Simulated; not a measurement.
# Co_V (−2) in a 48-atom cell of VInO4 (Cmcm), part 2 of 2

Aim: the structure, spin and electronic states of Co_V in VInO4 (Cmcm) with charge −2. The model is a cell of 48 host atoms with 1 V taken out and 1 Co put in.

Plane-wave PAW DFT, PBEsol; relaxation and single points of a defect supercell at fixed charge in a uniform background.

So far: The starting structure; Relaxation, PBEsol.

### Step 3. Single point on the relaxed structure

Level of this step: plane-wave PAW DFT, PBEsol; single point of a charged defect supercell on the structure relaxed with PBEsol.

This run also reports how far each state near the gap is spread, and the spin density at the nuclei.

Contents of qm2_M2.point/input.yaml:

```yaml
crystal:
  checkpoint: "../qm2_M2.relax_smeared.run"
  host: checkpoint
total_charge: -2
basis:
  ecutwfc: 420
  xc_grid: 2
hamiltonian:
  xc: pbesol
kpoints:
  mp_grid: { grid: [1, 1, 1] }
magnetization:
  spin_polarized: true
  initial_magnetization: 2
  spin_locking: { lock_magnetization: hard }
scf:
  occupations: { method: fermi_dirac, width: 0.01 }
  max_iter: 60
output:
  forces: true
  eigenvalues: true
  charged_corrections:
    epsilon: [4.37, 4.1, 4.02]
    static_epsilon: [11.27, 8.42, 8.44]
    defect_position: [0.195437, 0.554563, 0.445437]
  eigenstates: { localisation: true }
  populations: true
  efg: {}
  band_densities: [{ bands: [v1, v1] }, { bands: [c1, c1] }]
  write_density: true
  write_potential: true
  volumetric_format: npy
checkpoint:
  read: "../qm2_M2.relax_smeared.run"
  write: "../qm2_M2.point.run"
  compress: false
  write_wavefunctions: false
  write_every: 100000
```

Launch:

```console
> dft run input.yaml --threads 4 --pin off --max-ram 7536MiB --backend cpu --events-out ev --progress --plain --runs-dir out
```

Numbers of over 12 decimals in the logs are rounded to 6 here.

Output:

```text
[...]
crystal.checkpoint: the structure is that of <dir>, a `relax` run, at its step 9: its result, under pbesol at a charge of -2 e; 48 atoms read, 1 with a starting moment; crystal.structure_sha256 for this input is
In: output.efg is read without spin–orbit coupling, which moves field gradients at and beside such atoms by some per cent and up to a factor of two; PAW files take it under magnetization.noncollinear and magnetization.spin_orbit
[...]
Crystal: 48 atoms, lattice volume = 651.329 Å³
Basis set: ecut = 420 eV, 12709 PW (Γ), exchange–correlation on 150×120×144 points (8 copies of the dense FFT grid, shifted against one another)
Bands: 252, of which v1, the nominal top of the filled ones, is band 203 counted from 1 (202 counted from 0)
Symmetry: 1 space group operations
[...]
k-points: 1
[...]
Stability of the state it starts from, as read at its close in the collinear treatment: not read negative (Ritz values of 1 − χ₀K, real part plus size of imaginary part, from 0.21 to 0.36, by its mixing steps under no symmetry); [...]
Starting moments: Σ|m| = 2 μB on 1 of 48 sites; this step starts from the density that it was given
[...]
SCF iter   1: F=—  HF=-87436.720514 eV  |F-HF|=—  |Δ(HF+E_count)|=         —  Δρ=2.03e-6 (↑1.70e-6 ↓2.03e-6)  dr2=7.89e-8  dr2_m=4.54e-9  M=2.000 μB ∫|m|=2.302 μB  β_m=0.30  ethr=6.14e-11  ⟨swp⟩=3.5  Hψ=1256  notcnv=0
[...]
SCF iter   2: F=-87436.720514 eV  HF=-87436.720514 eV  |F-HF|=1.73e-8  |Δ(HF+E_count)|=   6.23e-9  Δρ=1.34e-6 (↑1.14e-6 ↓1.34e-6)  dr2=2.09e-8  dr2_m=3.37e-9  M=2.000 μB ∫|m|=2.302 μB  ethr=1.94e-11  ⟨swp⟩=7.0  Hψ=2460  notcnv=0
SCF 1 converged in 2 iterations: F = -87436.720514 eV  dr2 = 2.09e-8
[...]
SCF converged after 2 iterations
[...]
Magnetization: 2.0000 μB (204.0000 up, 202.0000 down)
Absolute magnetization: 2.3202 μB (∫|ρ↑−ρ↓|, with the PAW one-centre terms)
[...]
Per-site moments (μB) at R_I (Å): [(-0.000403662, 0.683856), (-0.00861631, 0.683914), (-0.010441, 0.684638), [... 45 left out ...]
Free energy (F): -87436.720514 eV
[...]
Internal energy: -87436.720514 eV  (E = F + TS)
E sigma→0 (E₀):  -87436.720514 eV
Fermi energy:    8.046677 (↑ 7.772873, ↓ 8.208953) eV
[...]
--- Forces (eV/Å), atoms counted from 1 ---
  atom   1  V      0.00055798     0.00154501    -0.00045448
  atom   2  V      0.00070669    -0.00289567    -0.00071071
  [... 2 atoms left out ...]
  atom   5  Co     0.00468159    -0.00307685     0.00163788
  [... 4 atoms left out ...]
  atom  10  In    -0.00014101    -0.00229897    -0.00029875
  [... 1 atom left out ...]
  atom  12  In    -0.00068862    -0.00005140     0.00151824
  [... 1 atom left out ...]
  atom  14  In     0.00041331    -0.00029031    -0.00175201
  atom  15  In    -0.00029511     0.00131974     0.00026308
  atom  16  In    -0.00063152     0.00048272     0.00092411
  [... 1 atom left out ...]
  atom  18  O     -0.00231609     0.00187007    -0.00345445
  [... 10 atoms left out ...]
  atom  29  O      0.00017041    -0.00200867     0.00156972
  [... 4 atoms left out ...]
  atom  34  O     -0.00546217     0.00210311     0.00017119
  [... 10 atoms left out ...]
  atom  45  O      0.00242625     0.00151764     0.00077896
  [... 3 atoms left out ...]
  max |Σ_I F_I| component: 7.25e-5 eV/Å
--- PAW observables at the nuclei: V_zz in 10²¹ V/m², potentials from the cell's mean, atoms counted from 1 ---
  [... 8 lines on atoms farther from the defect left out ...]
  atom   5  Co V_zz =    -8.845934   η = 0.1345   by run symmetry: allowed
            electrostatic potential = -3382.269143 V   contact ρ = 114441.384875 e/Å³   contact ρ_s (e/Å³): all electrons -1.621897, valence +2.576508
  [... 8 lines on atoms farther from the defect left out ...]
  atom  10  In V_zz =    -9.958937   η = 0.5595   by run symmetry: allowed
[...]
atom  12  In V_zz =    +7.874332   η = 0.9212   by run symmetry: allowed
[...]
atom  14  In V_zz =    -8.339841   η = 0.9281   by run symmetry: allowed
[...]
atom  15  In V_zz =    +7.862849   η = 0.9063   by run symmetry: allowed
[...]
atom  16  In V_zz =    -9.908752   η = 0.5625   by run symmetry: allowed
[...]
atom  18  O  V_zz =   -10.498441   η = 0.8184   by run symmetry: allowed
[...]
atom  29  O  V_zz =   -10.487142   η = 0.8204   by run symmetry: allowed
[...]
atom  34  O  V_zz =    -8.744963   η = 0.1295   by run symmetry: allowed
[...]
atom  45  O  V_zz =    -8.712178   η = 0.1576   by run symmetry: allowed
[...]
F Makov-Payne    = n/a  (the rows are of the electrons' constant alone; dft place-levels tells what screens the charge)
[...]
--- Band table (eV) ---
[...]
--- Löwdin populations: 48 sites ---
  site symbol       q [e]    m [muB]
     0      V     11.6348    -0.0004
     1      V     11.6419    -0.0115
  [... 2 atoms left out ...]
     4     Co     15.7250     1.5331
  [... 4 atoms left out ...]
     9     In     11.9048     0.0104
  [... 1 atom left out ...]
    11     In     11.8856     0.0016
  [... 1 atom left out ...]
    13     In     11.8876     0.0023
    14     In     11.8856    -0.0019
    15     In     11.9046     0.0102
  [... 1 atom left out ...]
    17      O      6.7000     0.0627
  [... 10 atoms left out ...]
    28      O      6.6975     0.0353
  [... 4 atoms left out ...]
    33      O      6.7878     0.1548
  [... 10 atoms left out ...]
    44      O      6.7875     0.1475
  [... 3 atoms left out ...]
  spilling = 0.003826 (of n_electrons = 406.000000)
--- Band densities, each state counted as filled ---
  window                                       electrons  max residual (eV)  cut levels
  bands: [v1, v1]                    1.000000 + 1.000000             7.3e-5           0
  bands: [c1, c1]                    1.000000 + 1.000000             5.1e-5           0
```

Elapsed: 14 s, on 4 threads of Intel Xeon Platinum 8488C (Sapphire Rapids), shared host; peak memory 1.4 GiB.

States next to the filling edge at the first k-point, on the run's own zero (eigenstates.tsv). The participation number counts the atoms that a state is spread over, of 48; bands count from 0.

| spin | band | energy (eV) | occupation | participation | largest share on | share |
| --- | --- | --- | --- | --- | --- | --- |
| down | 196 | 5.166 | 1.00 | 22.1 | O45 | 0.08 |
| down | 197 | 5.412 | 1.00 | 7.4 | O18 | 0.25 |
| down | 198 | 5.482 | 1.00 | 12.4 | O29 | 0.17 |
| down | 199 | 5.691 | 1.00 | 6.6 | O34 | 0.22 |
| down | 200 | 7.737 | 1.00 | 2.6 | Co5 | 0.61 |
| down | 201 | 8.020 | 1.00 | 2.5 | Co5 | 0.60 |
| down | 202 | 8.398 | 0.00 | 18.8 | V4 | 0.11 |
| down | 203 | 8.545 | 0.00 | 8.5 | V4 | 0.23 |
| down | 204 | 8.636 | 0.00 | 12.9 | V3 | 0.18 |
| down | 205 | 8.649 | 0.00 | 12.3 | V6 | 0.18 |
| down | 206 | 8.666 | 0.00 | 10.3 | V8 | 0.24 |
| up | 198 | 5.376 | 1.00 | 9.1 | O29 | 0.21 |
| up | 199 | 5.487 | 1.00 | 7.2 | O34 | 0.24 |
| up | 200 | 6.972 | 1.00 | 2.9 | Co5 | 0.56 |
| up | 201 | 7.321 | 1.00 | 2.9 | Co5 | 0.52 |
| up | 202 | 7.439 | 1.00 | 3.7 | Co5 | 0.47 |
| up | 203 | 7.472 | 1.00 | 3.5 | Co5 | 0.50 |
| up | 204 | 8.074 | 0.00 | 3.1 | Co5 | 0.50 |
| up | 205 | 8.432 | 0.00 | 20.4 | V4 | 0.10 |
| up | 206 | 8.626 | 0.00 | 6.1 | V4 | 0.28 |
| up | 207 | 8.650 | 0.00 | 11.9 | V6 | 0.18 |
| up | 208 | 8.669 | 0.00 | 10.4 | V8 | 0.23 |

Under PBEsol at the zone centre alone, the highest filled state is spin down, spread over 3 of 48 atoms, and the lowest empty one, 0.05 eV above it, is spin up, spread over 3 of 48 atoms.

Valence electrons by atom (Löwdin), nearest atoms first, with the excess over far atoms of the same element, which can also hold differences between inequivalent host sites (the log counts sites from 0):

| atom | distance from the centre (Å) | electrons | excess |
| --- | --- | --- | --- |
| Co5 | 0.04 | 15.725 | - |
| O29 | 1.70 | 6.698 | 0.080 |
| O18 | 1.71 | 6.700 | 0.083 |
| O34 | 1.87 | 6.788 | 0.171 |
| O45 | 1.88 | 6.787 | 0.170 |
| In10 | 3.40 | 11.905 | 0.038 |
| In16 | 3.40 | 11.905 | 0.038 |
| In12 | 3.45 | 11.886 | 0.019 |

The largest moments in the atoms' spheres: Co5 1.41, O34 0.10, O45 0.10, O18 0.04, O29 0.02, V3 -0.01 μB.

Isotropic hyperfine couplings from the contact spin densities (Fermi contact term with core polarisation, no dipolar part), the largest:

| atom | isotope | distance from the centre (Å) | contact spin density (e/Å³) | A (MHz) |
| --- | --- | --- | --- | --- |
| In16 | 115In | 3.40 | 2.61 | 190.9 |
| In10 | 115In | 3.40 | 2.58 | 188.0 |
| Co5 | 59Co | 0.04 | -1.62 | -127.1 |
| In14 | 115In | 3.45 | 0.593 | 43.3 |
| In12 | 115In | 3.45 | 0.528 | 38.6 |
| O34 | 17O | 1.87 | 0.831 | -37.3 |
| O45 | 17O | 1.88 | 0.820 | -36.8 |
| In9 | 115In | 3.46 | 0.285 | 20.8 |
| O18 | 17O | 1.71 | 0.391 | -17.6 |
| O29 | 17O | 1.70 | 0.387 | -17.4 |

Spin density in the ac plane at fractional y = 0.555, through the centre, with atoms of Co and V and In and O within 0.45 Å of it.

Ten even steps from '_' (0.0 e/Å³) to '@' (4.2 e/Å³), each cell a mean:
```
____________________________________________________________
____________________________________________________________
____________________________________________________________
____________________________________________________________
____________________________________________________________
____________________________________________________________
____________________________________________________________
____________________________________________________________
____________________________________________________________
____________________________________________________________
____________________________________________________________
__________..________________________________________________
________::##--______________________________________________
__________==@@::____________________________________________
____________::..____________________________________________
____________________________________________________________
____________________________________________________________
____________________________________________________________
____________________________________________________________
____________________________________________________________
____________________________________________________________
____________________________________________________________
____________________________________________________________
____________________________________________________________
```
Columns run along a (10.8 Å), rows up along c (10.3 Å). Atoms in or near the plane, at fractional coordinates: Co at (0.19, 0.44), V at (0.20, 0.95), In at (0.49, 0.01), In at (0.49, 0.50), O at (0.85, 0.40), O at (0.85, 0.90), O at (0.35, 0.40), O at (0.36, 0.90), O at (0.74, 0.24), O at (0.73, 0.74).

Electrostatic potential energy in the ac plane at fractional y = 0.555, through the centre, with atoms of Co and V and In and O within 0.45 Å of it. With pseudopotentials it is smooth inside the atoms' cores, unlike the true potential.

Ten even steps from '0' (-34 eV) to '9' (13 eV), each cell a mean:
```
997413226557620015899987447899
998732322301674224789998401699
999973212420178766789999730289
999997544675369988888999985479
999998557889899999964589999899
999999535899999999971038999999
999999965799999999996104899999
999999998889999999998745899999
999999999987789999988778899999
999899999986456899998666899999
998657999985112589998755689999
997200489987200148999875578999
998300027657510015899987447999
999720003522663114789998401699
999973001652377545789999720289
999998534787689888888999985479
999998678899999999974579999899
999999436999999999983027999999
999999844799999999997102899999
999999987888999999998743799999
999999999887778999988777899999
988888999985335799998656889999
987445899985101478998754689999
986211378987300037999875578999
```
Columns run along a (10.8 Å; values clipped at the 3rd and 97th percentile), rows up along c (10.3 Å). Atoms in or near the plane, at fractional coordinates: Co at (0.19, 0.44), V at (0.20, 0.95), In at (0.49, 0.01), In at (0.49, 0.50), O at (0.85, 0.40), O at (0.85, 0.90), O at (0.35, 0.40), O at (0.36, 0.90), O at (0.74, 0.24), O at (0.73, 0.74).

Valence density in the ac plane at fractional y = 0.555, through the centre, with atoms of Co and V and In and O within 0.45 Å of it. It is the smooth field of the valence electrons, not physical close to the nuclei.

Ten steps, logarithmic in the rise over the least value, from '0' (0 e/Å³) to '9' (36 e/Å³), each cell a mean:
```
000367742332235542000012332100
000146764454322332100001354310
000013564345421111100000245420
000012332123431001121100023421
000012332101221000134320001111
000001343100000000124542000000
000000133210000000013553100000
000000012210000000001233200000
000000000111000000000112100000
000000000011221000000111100000
001221000012344200000112100000
001355311111356420000012210000
000379842332245541000012332100
000148974344323442100001454310
000014774234421221100000245420
000011233213321001111100023321
000012321101111000123321001111
000002343100000000024542100000
000001243210000000013554200000
000000122210000000001244210000
000000001111100000000112210000
000000000011221000000111100000
001221000001454310000112100000
001355311111356531000012210000
```
Columns run along a (10.8 Å), rows up along c (10.3 Å). Atoms in or near the plane, at fractional coordinates: Co at (0.19, 0.44), V at (0.20, 0.95), In at (0.49, 0.01), In at (0.49, 0.50), O at (0.85, 0.40), O at (0.85, 0.90), O at (0.35, 0.40), O at (0.36, 0.90), O at (0.74, 0.24), O at (0.73, 0.74).

From the caveats of place-levels on the PBEsol run of this state at the zone centre alone, each cut to its opening words:

- charge −2 (2 μB): it parts from the run that its charge is read beside by 2 carriers, of which the mean alone is read, by the spins about the atoms: that is narrow, but one of [...]
- charge −2 (2 μB): its only k-point is the zone centre, where a defect's energies can be off by tenths of an eV or more
- charge −2 (2 μB): its displacements don't fall off away from the defect: farther atoms stand 0.04 Å off the host's places
- charge −2 (2 μB): flagged: stability check not made

### Step 4. Outcome

| Property | Result |
| --- | --- |
| charge | −2 |
| total moment | 2.00 μB, locked in the input |
| energy gained in the first finished relaxation of this state as set up | 1.99 eV, from the randomly displaced start |
| largest displacement from the ideal sites | 0.13 Å |
| neighbours of Co5 | O 1.72, O 1.72, O 1.86, O 1.86, In 3.43, In 3.43, In 3.44, In 3.44, In 3.44, In 3.44 Å |
| move of Co5 off its site | 0.04 Å |
| highest filled state at the first k-point | spin down, spread over 3 of 48 atoms |
| lowest empty state at the first k-point | 0.05 eV above it, spin up, spread over 3 of 48 atoms |
| largest moment in an atom's sphere | 1.41 μB on Co5 |
| largest contact hyperfine coupling | 191 MHz (115In, In16) |

**Reading.** At charge −2 the cell relaxes by 1.99 eV from its start (a figure that depends in part on that start) in its first finished relaxation; after the last one (PBEsol) atoms stand up to 0.13 Å from the ideal sites; at the first k-point the highest filled state is spread over 3 of 48 atoms and the lowest empty one lies 0.05 eV above it. place-levels (PBEsol) holds charge −2 at 2 μB (lowest) and 0 μB (0.59 eV over the lowest). The energy fell by 1.995 eV from the randomly displaced start; against the sites as typed, O45 ends farthest off, by 0.13 Å, once the mean shift is taken out. Against a neutral run at the same places, place-levels reads the difference in charge as narrow (0.97 Å where it is widest against the cell, wide from 1.34 Å); the carrier so read can be that of either run. What this leaves open: sampling at the zone centre alone can move energies of charged and open-shell states by tenths of an eV or more in cells of this size; the images are only 8.8 Å apart; PBEsol makes the gap too small and tends to spread out bound carriers; spin–orbit coupling, which can matter with heavy atoms, is left out.

[Logs are printed without paths, hosts, clocks, repeated set-up lines and the standing remarks that a program may print on its own settings, such as how far it seeks lower states.]

[Hosts, paths, dates, database ids (printed as entryN), source tags and the programs' standing remarks are cut or masked in the printed files.]

[A defect's name tells the site on which it was built; relaxed atoms can leave that site.]

[For some hosts the program warned that the k-mesh of the response run may be too coarse for force constants and the static dielectric constant; such warnings are not shown here.]
